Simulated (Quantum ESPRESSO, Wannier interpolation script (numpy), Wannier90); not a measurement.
# CoO: Hall response under strain, part 2 of 2

How sensitive is the Hall response of CoO to the lattice?

Quantum ESPRESSO and Wannier90; PBE, plane waves, spinors with spin–orbit coupling; Wannier interpolation.

So far. Step 6 (Sums over the zone): On the meshes from coarse to fine the spin Hall component z:xy at 200 K reads -415, -415 and -415 (hbar/e) S/cm. The last step changes it by under 1 %, so at the Fermi energy the sum has settled for this model. Step 7 (The state with spin–orbit coupling, Quantum ESPRESSO): The run ends ferromagnetic, in the typed pattern.

### Step 8. Wannier90

Level of this step: PBE plane-wave DFT on spinors with spin-orbit coupling, PseudoDojo norm-conserving fully relativistic potentials; Wannier functions (Wannier90).

Wannier90 is run for this member, with no localisation steps.

The input, w.win:

```
num_wann = 20
num_bands = 32
exclude_bands = 1-8
dis_win_max = 36.78
dis_froz_max = 16.54
dis_num_iter = 40
dis_conv_tol = 1e-7
dis_mix_ratio = 0.8
num_iter = 0
conv_tol = 1e-6
conv_window = 4
num_print_cycles = 50
guiding_centres = true
spinors = true
spn_formatted = true
write_u_matrices = true
begin projections
f=0.000000,0.000000,0.000000:s;d
f=0.500000,0.500000,0.000000:s;p
end projections
begin unit_cell_cart
ang
 -1.49276664 1.49276664 2.08596075
 1.49276664 -1.49276664 2.08596075
 1.49276664 1.49276664 -2.08596075
end unit_cell_cart
begin atoms_frac
Co 0.00000000 0.00000000 0.00000000
O 0.50000000 0.50000000 0.00000000
end atoms_frac
mp_grid = 6 6 6
begin kpoints
 0.0000000000 0.0000000000 0.0000000000
 0.0000000000 0.0000000000 0.1666666667
 0.0000000000 0.0000000000 0.3333333333
 ... (the rest of the uniform mesh)
end kpoints
```

Started as:

```sh
$ OMP_NUM_THREADS=1 mpirun -n 4 wannier90.x w > wannier90.out
```

The log of the run:

```text
[excerpt: banners, tables of k-points and intermediate centres left out]
                                    SYSTEM
                                    ------
                              Lattice Vectors (Ang)
                    a_1    -1.492767   1.492767   2.085961
                    a_2     1.492767  -1.492767   2.085961
                    a_3     1.492767   1.492767  -2.085961
                   Unit Cell Volume:      18.59302  (Ang^3)
                        Reciprocal-Space Vectors (Ang^-1)
                    b_1    -0.000000   2.104544   1.506065
[...]
 All done: wannier90 exiting
```

Numbers from this step:

```yaml
gauge_invariant_spread: 11.56 Å²
diagonal_spread: 5.49e-6 Å²
off_diagonal_spread: 3.028 Å²
total_spread: 14.59 Å²
```

Interpolated by postw90 (geninterp) along a path through the zone, the model misses the run's bands near the Fermi energy by 8.3 meV r.m.s. (55 meV at most).

### Step 9. Interpolation on dense meshes

The same sums are made on Wannier90's model.

The input, berry.in:

```
seed = w
model = wannier90
reduce_mesh = true
fermi_energy = 14.97205
temperature = 200
threads = 4
electrons = 15
moments = -0.000 -0.000 2.477  -0.000 -0.000 0.334
meshes = 42 42 42  90 90 90  138 138 138
outer_window = -5.81 36.78
frozen_window = -5.81 16.54
broadening = 0.2
plane = -0.0 -0.5 -0.5  0 1 0  0 0 1
plane_points = 61
node_window = 0.2
node_mesh = 14
```

Started as:

```sh
$ python berry.py berry.in
```

The log of the run:

```text
Wannier interpolation of Berry-phase quantities

 bands 32, functions 20, k-points 216 (6 6 6), neighbours 12
 states in the outer window: 27 to 31; frozen: 16 to 19
 subspace: Omega_I = 11.5632 A^2 [...]; least singular value of the projections 3.45e-01; [...]; share on the trial orbitals 0.9919
 total spread 14.5914 A^2
   n      centre (A)                     spread (A^2)
   1    0.0000    0.0000    0.0000     1.9031
   2    0.0000    0.0000    0.0000     1.9533
   3    0.0000    0.0000    0.0000     0.4449
   4    0.0000    0.0000    0.0000     0.4781
   5    0.0000    0.0000    0.0000     0.4888
   6    0.0000    0.0000    0.0000     0.5443
[...]
sums are averaged over 16 operations of the point group (8 with time reversal)
 Fermi level of the model for 15 electrons at 200 K: 14.9753 eV (+3 meV from the typed one)
 model ready after 8 s

 anomalous Hall conductivity at the Fermi level (S/cm)
   mesh            T = 0: yz          zx          xy    |  T: yz          zx          xy       seconds   points summed
   42   42   42          0.0         0.0      -920.2  |         0.0         0.0      -835.7      14.0     74088
   90   90   90          0.0         0.0      -907.0  |         0.0         0.0      -838.3      12.0     62208
  138  138  138          0.0         0.0      -904.5  |         0.0         0.0      -838.4      37.5    202176
 mesh 42 42 42: spin Hall z:xy x:yz y:zx    -430.3      72.9      65.5; orbital    -954.3   -1045.6   -1139.8; Nernst   0.000   0.000   2.582
 mesh 90 90 90: spin Hall z:xy x:yz y:zx    -429.9      72.8      65.8; orbital    -956.1   -1047.0   -1143.8; Nernst   0.000   0.000   2.562
 mesh 138 138 138: spin Hall z:xy x:yz y:zx    -430.5      72.8      65.9; orbital    -956.0   -1046.9   -1143.1; Nernst   0.000   0.000   2.538
 largest part removed by the averaging on the shifted mesh 42 42 42 (noise of model and mesh): ahc 3, shc 1, ohc 4

 at the Fermi level, T = 200 K: states below 15.000, density of states 3.465 /eV a cell
 anomalous Nernst conductivity yz zx xy (A/(m K)):     0.000     0.000     2.538
 plasma energies xx yy zz (eV):    2.390    2.390    2.704
 spin moment of the model (muB):    0.000    0.000    2.953
 orbital moment about the atoms (muB):   0.0000   0.0000   0.1990
 spin Hall conductivity ((hbar/e) S/cm); rows current, columns field
   x         0.0        0.0        0.0
             0.0        0.0       72.8
             0.0      -65.9        0.0
   y         0.0        0.0      -72.8
             0.0        0.0        0.0
            65.9        0.0        0.0
   z         0.0     -430.5        0.0
           430.5        0.0        0.0
             0.0        0.0        0.0
 orbital (atom-centred) Hall conductivity ((hbar/e) S/cm); rows current, columns field
   x         0.0        0.0        0.0
             0.0        0.0    -1046.9
             0.0     1143.1        0.0
   y         0.0        0.0     1046.9
             0.0        0.0        0.0
         -1143.1        0.0        0.0
   z         0.0     -956.0        0.0
           956.0        0.0        0.0
             0.0        0.0        0.0
[...]
curvature map on 61 x 61 points: largest |Omega| x y z (A^2)      102.6      102.6       93.3

 touching points of neighbouring bands within 0.2 eV: 30 found (8 s; the search isn't exhaustive)
    k (fractional)              lower band  E-EF (eV)  Chern number
   0.0001  -0.0001   0.2271       15      -0.115 line or unresolved
  -0.0023   0.0023  -0.2262       15      -0.118 line or unresolved
   0.2137  -0.2137   0.0092       15      -0.172 line or unresolved
  -0.2137   0.2137   0.0092       15      -0.172 line or unresolved
   0.1111   0.1111   0.3889       15       0.112 line or unresolved
   0.0090  -0.0090   0.2143       15      -0.170 line or unresolved
   0.3889   0.3889   0.1111       15       0.112 line or unresolved
  -0.3889  -0.3889  -0.1111       15       0.112 line or unresolved
  -0.1111  -0.1111  -0.3889       15       0.112 line or unresolved
   0.1349  -0.1349  -0.2458       15      -0.086 line or unresolved
  -0.1349   0.1349  -0.2458       15      -0.086 line or unresolved
   0.2238  -0.2238  -0.0045       15      -0.129 line or unresolved
  -0.2238   0.2238  -0.0045       15      -0.129 line or unresolved
  -0.2253   0.2253  -0.2585       15      -0.046 line or unresolved
   0.2253  -0.2253  -0.2585       15      -0.046 line or unresolved
   0.2269  -0.2269   0.0012       15      -0.115 line or unresolved
  -0.2269   0.2269   0.0012       15      -0.115 line or unresolved
   0.1410  -0.1410   0.2515       15      -0.068 line or unresolved
  -0.1410   0.1410   0.2515       15      -0.068 line or unresolved
   0.2650  -0.2650   0.1650       15      -0.032 line or unresolved
  -0.2650   0.2650   0.1650       15      -0.032 line or unresolved
  -0.4183   0.0974  -0.0974       13      -0.186 line or unresolved
   0.0974  -0.4183  -0.0974       13      -0.186 line or unresolved
  -0.2673   0.2673  -0.1745       15      -0.028 line or unresolved
   0.2673  -0.2673  -0.1745       15      -0.028 line or unresolved
   0.0237   0.0237  -0.0237       17       0.005 line or unresolved
   0.1481  -0.1481   0.2569       15      -0.052 line or unresolved
  -0.1481   0.1481   0.2569       15      -0.052 line or unresolved
   0.2348  -0.2348   0.2520       15      -0.050 line or unresolved
  -0.2348   0.2348   0.2520       15      -0.050 line or unresolved

 done after 81 s
```

It took 81 s on 4 threads; peak memory 0.31 GiB; 4.8 min of CPU time.

The model follows the run's bands within 1.5 eV of the Fermi energy to 8.3 meV r.m.s. and 55 meV at worst, inside the 50 and 400 meV that were set as limits.

On the meshes from coarse to fine the Hall conductivity along the spin axis at 200 K reads -836, -838 and -838 S/cm. The last step changes it by under 1 %, so at the Fermi energy the sum has settled for this model.

On the meshes from coarse to fine the spin Hall component z:xy at 200 K reads -430, -430 and -430 (hbar/e) S/cm. The last step changes it by under 1 %, so at the Fermi energy the sum has settled for this model.

### Step 10. The other members

The remaining members follow the same steps, on meshes that follow the cell. Their meshes and the values on the three meshes of the zone sum are listed; a run whose values don't stand shows the reason.

| run | SCF mesh | Wannier mesh | finest sum | net moment (μB) | Hall value where the run is magnetic, else spin Hall, on the three meshes |
| --- | --- | --- | --- | --- | --- |
| axial strain -0.040 | 10×10×10 | 6×6×6 | 132×132×132 | 2.92 | 5, -24, 8 |
| axial strain +0.040 | 10×10×10 | 7×7×7 | 133×133×133 | 2.94 | -911, -913, -911 |
| axial strain +0.020 | 10×10×10 | 6×6×6 | 132×132×132 | 2.96 | -1001, -999, -1001 |

### Step 11. Trends

| run | Hall conductivity along the spin axis (S/cm) | spin Hall conductivity ((hbar/e) S/cm) | miss along the path near the Fermi energy, r.m.s. (eV) |
| --- | --- | --- | --- |
| unstrained | -823 | -415 | 0.0086 |
| volume strain -0.030 | -838 | -430 | 0.0083 |
| axial strain -0.040 | 8 | -27 | 0.007 |
| axial strain +0.040 | -911 | -521 | 0.0057 |
| axial strain +0.020 | -1001 | -521 | 0.0073 |

The runs together. The anomalous Hall conductivity by shift of the Fermi energy, zero at the neutral filling:

| shift of the Fermi energy (eV) | unstrained (S/cm) | volume strain -0.030 (S/cm) | axial strain -0.040 (S/cm) | axial strain +0.040 (S/cm) | axial strain +0.020 (S/cm) |
| --- | --- | --- | --- | --- | --- |
| -1.50 | 4 | -15.8 | -81.5 | 13.6 | 26.8 |
| -1.35 | 6.3 | -9.2 | -34 | 0.7 | 13.2 |
| -1.20 | -6.9 | 32.2 | -3.9 | -23.7 | -16.7 |
| -1.05 | 74.8 | 84.3 | 62.9 | -24.4 | 65.3 |
| -0.90 | 18.8 | 17.6 | 10 | -35.1 | 32.1 |
| -0.75 | -24.9 | 13.9 | -28.3 | -79.5 | -58.9 |
| -0.60 | -1.3 | 20.1 | -11 | -103 | -49.9 |
| -0.45 | 39.6 | 139 | 39.3 | -83.2 | -73.5 |
| -0.30 | 178 | 124 | -194 | -20.1 | 121 |
| -0.15 | -172 | -120 | 84.2 | -168 | -144 |
| 0.00 | -823 | -838 | 8.4 | -911 | -1001 |
| 0.15 | -383 | -366 | -357 | -241 | -419 |
| 0.30 | 26.9 | 24.7 | -140 | 20.3 | 18.3 |
| 0.45 | 28.7 | 28.1 | 1.9 | 35 | 26.6 |
| 0.60 | 32.8 | 32.9 | 10.9 | 62.2 | 32.7 |
| 0.75 | 43 | 43.2 | 23.1 | 56.1 | 41.3 |
| 0.90 | 57.5 | 55.1 | 47.9 | 55.2 | 51.3 |
| 1.05 | 163 | 87.4 | 85.6 | 66 | 69.5 |
| 1.20 | 65.9 | 84.8 | 52.3 | 62.7 | 63.5 |
| 1.35 | 41.5 | 49.1 | 40.6 | 21.6 | 16.7 |
| 1.50 | 36 | 36.8 | 1.2 | 25.1 | -2.2 |

### Step 12. Summary of results

| Property | Result |
| --- | --- |
| Hall conductivity along the spin axis, unstrained | -823 S/cm |
| Hall conductivity along the spin axis, volume strain -0.030 | -838 S/cm |
| Hall conductivity along the spin axis, axial strain -0.040 | 8 S/cm, in doubt |
| Hall conductivity along the spin axis, axial strain +0.040 | -911 S/cm |
| Hall conductivity along the spin axis, axial strain +0.020 | -1001 S/cm |

In words: The Hall conductivity along the spin axis spans -1001 to 8, but some of these values are in doubt, so no trend is shown. Atoms moved with the cell and were not relaxed. In doubt for axial strain -0.040: the Hall value (not converged in the mesh). The net moments of the self-consistent runs, an atom, are 1.49 μB (unstrained), 1.47 μB (volume strain -0.030), 1.46 μB (axial strain -0.040), 1.47 μB (axial strain +0.040) and 1.48 μB (axial strain +0.020). The last mesh step of the sums reaches 32 S/cm, and differences under that aren't resolved. Axial strain changes the main axis by the stated share at fixed volume. Only the intrinsic part is computed; wherever there are carriers, scattering adds side-jump and skew parts of either sign. The typed magnetic state was kept; it was not shown to be the lowest, and a real sample may order otherwise. Without a Hubbard U, semilocal functionals describe the d shells of such compounds poorly.

[Logs and program files are shortened in this print: banners, set-up blocks, solver, clock and traceback lines can be left out without a mark of their own.]

[Logs are printed without paths, hosts, clocks, repeated set-up lines and the standing remarks that a program may print on its own settings, such as how far it seeks lower states.]

[Hosts, paths, dates, database ids (printed as entryN), source tags and the programs' standing remarks are cut or masked in the printed files.]

[Where a cell is said to come from a database of computed structures, the database is the Materials Project.]

[Lattice constants of own cells that a recipe calls measured were typed without a cited source.]

[This study's Quantum ESPRESSO runs used version 7.5.]
